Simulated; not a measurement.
Computed results, one entry a study. Some values are withheld and marked by numbers in brackets.

```cif
data_mgbr2
_symmetry_space_group_name_H-M 'P 1'
_symmetry_Int_Tables_number 1
_cell_length_a 3.7719
_cell_length_b 3.7719
_cell_length_c 18.1300
_cell_angle_alpha 90.000
_cell_angle_beta 90.000
_cell_angle_gamma 120.000
_cell_volume 223.38
loop_
_atom_site_label
_atom_site_type_symbol
_atom_site_fract_x
_atom_site_fract_y
_atom_site_fract_z
_atom_site_occupancy
Br1 Br 0.33333 0.66667 0.58341 1
Mg2 Mg 0.00000 0.00000 0.50000 1
Br3 Br 0.66667 0.33333 0.41659 1
_calc_subject 'Monolayer T-MgBr2, strain -1 %: surface electronic structure'
_calc_method 'DFT, PBEsol, plane-wave PAW, scalar-relativistic; PAW set soft_1'
_calc_program 'unnamed code'
_calc_settings_of_one_run 'cutoff 420 eV, 12×12×1 k-mesh, Fermi-Dirac occupations, smearing width 0.02 eV, photon energies (21.2, 40.8, 1486.7, 8047.8) eV, gaussian fwhm 0.1 eV, lorentzian fwhm at zero 0.05 eV, lorentzian slope 0.03 eV per eV, sample temperature 77 K, light unpolarised, analyser angle 54.7 deg from the beam (unpolarised) or the polarisation (linear), emission gaussian fwhm 0.5 eV, emission angle 60 deg from the normal, DOS method Gaussian, spectral half width 0.1 eV, supercell matrix ([1, 0, 0], [0, 1, 0], [0, 0, 1]), primitive lattice ([3.7719, 0.0, 0.0], [-1.88595, 3.266561, 0.0], [0.0, 0.0, 18.13]) Å, paw, PAW set soft 1'
_calc_cost '2 runs, 26 s in all on 4 threads of Intel Xeon at 2.50GHz (Skylake/Cascade Lake), shared host (the runs of this entry)'
_calc_notes 'The affinity uses the Kohn–Sham gap, which is too small, so the true affinity is lower and the true ionisation potential usually higher.'
_calc_ionisation_potential '7.27 eV'
_calc_electron_affinity_kohn_sham '[1]'
```

```cif
data_alru
_symmetry_space_group_name_H-M 'P 1'
_symmetry_Int_Tables_number 1
_cell_length_a 2.9916
_cell_length_b 4.2308
_cell_length_c 35.0384
_cell_angle_alpha 90.000
_cell_angle_beta 90.000
_cell_angle_gamma 90.000
_cell_volume 443.47
loop_
_atom_site_label
_atom_site_type_symbol
_atom_site_fract_x
_atom_site_fract_y
_atom_site_fract_z
_atom_site_occupancy
Al1 Al 0.00000 0.00000 0.76965 1
Ru2 Ru 0.50000 0.50000 0.76910 1
Al3 Al 0.00000 0.50000 0.71000 1
Ru4 Ru 0.50000 0.00000 0.70983 1
Al5 Al 0.00000 0.00000 0.65031 1
Ru6 Ru 0.50000 0.50000 0.65051 1
Al7 Al 0.00000 0.50000 0.59056 1
Ru8 Ru 0.50000 0.00000 0.59056 1
Al9 Al 0.00000 0.00000 0.53019 1
Ru10 Ru 0.50000 0.50000 0.53019 1
Al11 Al 0.00000 0.50000 0.46981 1
Ru12 Ru 0.50000 0.00000 0.46981 1
Al13 Al 0.00000 0.00000 0.40944 1
Ru14 Ru 0.50000 0.50000 0.40944 1
Ru15 Ru 0.50000 0.00000 0.34949 1
Al16 Al 0.00000 0.50000 0.34969 1
Al17 Al 0.00000 0.00000 0.29000 1
Ru18 Ru 0.50000 0.50000 0.29017 1
Ru19 Ru 0.50000 0.00000 0.23090 1
Al20 Al 0.00000 0.50000 0.23035 1
_calc_subject 'Bands by layer and vacuum level of the (110) face of CsCl-type AlRu (20-atom slab)'
_calc_method 'DFT, PBEsol, plane-wave PAW, scalar-relativistic; PAW set soft_1'
_calc_program 'unnamed code'
_calc_settings_of_one_run 'cutoff 420 eV, 12×10×1 k-mesh, Fermi-Dirac occupations, smearing width 0.05 eV, photon energies (21.2, 40.8, 1486.7, 8047.8) eV, gaussian fwhm 0.45 eV, lorentzian fwhm at zero 0.2 eV, lorentzian slope 0.03 eV per eV, sample temperature 20 K, light unpolarised, analyser angle 60 deg from the beam (unpolarised) or the polarisation (linear), emission gaussian fwhm 0.8 eV, emission angle 30 deg from the normal, DOS method Gaussian, spectral half width 0.2 eV, supercell matrix ([1, 0, 0], [0, 1, 0], [0, 0, 1]), primitive lattice ([2.9916, 0.0, 0.0], [0.0, 4.230761, 0.0], [0.0, 0.0, 35.038426]) Å, paw, PAW set soft 1'
_calc_cost '2 runs, 5.8 min in all on 4 threads of Intel Xeon at 2.50GHz (Skylake/Cascade Lake), shared host (the runs of this entry)'
_calc_notes 'The program’s warnings: xc potential rough in thin density.'
_calc_work_function '[2]'
_calc_ru_4d_centre_of_the_filled_part_above_minus_10_ev_from_the_plotted_curve_middle '-2.18 eV'
_calc_ru_4d_centre_of_the_filled_part_above_minus_10_ev_from_the_plotted_curve_layer_1 '-1.82 eV'
_calc_ru_4d_centre_of_the_filled_part_above_minus_10_ev_from_the_plotted_curve_layer_3 '-2.23 eV'
```

```cif
data_mgi2
_symmetry_space_group_name_H-M 'P 1'
_symmetry_Int_Tables_number 1
_cell_length_a 4.0572
_cell_length_b 4.0572
_cell_length_c 18.4400
_cell_angle_alpha 90.000
_cell_angle_beta 90.000
_cell_angle_gamma 120.000
_cell_volume 262.87
loop_
_atom_site_label
_atom_site_type_symbol
_atom_site_fract_x
_atom_site_fract_y
_atom_site_fract_z
_atom_site_occupancy
I1 I 0.33333 0.66667 0.59140 1
Mg2 Mg 0.00000 0.00000 0.50000 1
I3 I 0.66667 0.33333 0.40860 1
_calc_subject 'Angle-resolved view of monolayer T-MgI2, strain -2 %'
_calc_method 'DFT, PBEsol, plane-wave PAW, scalar-relativistic; PAW set soft_1'
_calc_program 'unnamed code'
_calc_settings_of_one_run 'cutoff 420 eV, 6×6×1 k-mesh, Fermi-Dirac occupations, smearing width 0.02 eV, photon energies (21.2, 60, 1486.7, 2984.3, 5950) eV, gaussian fwhm 0.2 eV, lorentzian fwhm at zero 0.2 eV, lorentzian slope 0.03 eV per eV, sample temperature 300 K, light unpolarised, analyser angle 90 deg from the beam (unpolarised) or the polarisation (linear), emission gaussian fwhm 0.2 eV, DOS method Gaussian, spectral half width 0.2 eV, supercell matrix ([1, 0, 0], [0, 1, 0], [0, 0, 1]), primitive lattice ([4.0572, 0.0, 0.0], [-2.0286, 3.513638, 0.0], [0.0, 0.0, 18.44]) Å, paw, PAW set soft 1'
_calc_cost '2 runs, 33 s in all on 4 threads of Intel Xeon at 2.50GHz (Skylake/Cascade Lake), shared host (the runs of this entry)'
_calc_notes 'Spin–orbit coupling is left out, which matters for the heavy atoms here. The affinity uses the Kohn–Sham gap, which is too small, so the true affinity is lower and the true ionisation potential usually higher.'
_calc_ionisation_potential '[3]'
_calc_electron_affinity_kohn_sham '2.67 eV'
```

Q: Give the missing entries.

[1] electron affinity (Kohn–Sham) (MgBr2): 2.40 eV. The valence top of monolayer T-MgBr2, strain -1 % lies 7.27 eV below the vacuum and the lowest empty level 2.40 eV.
[2] work function (AlRu): 4.80 eV. The Fermi level of the (110) face of CsCl-type AlRu (20-atom slab) lies 4.80 eV below the vacuum.
[3] ionisation potential (MgI2): 6.24 eV. The valence top of monolayer T-MgI2, strain -2 % lies 6.24 eV below the vacuum and the lowest empty level 2.67 eV.

[Logs are printed without paths, hosts, clocks, repeated set-up lines and the standing remarks that a program may print on its own settings, such as how far it seeks lower states.]

[Hosts, paths, dates, database ids (printed as entryN), source tags and the programs' standing remarks are cut or masked in the printed files.]

[Maps of the electrostatic potential energy from the program leave out the sawtooth potential of an applied field or a dipole correction, so their vacuum need not be flat; work functions include it.]
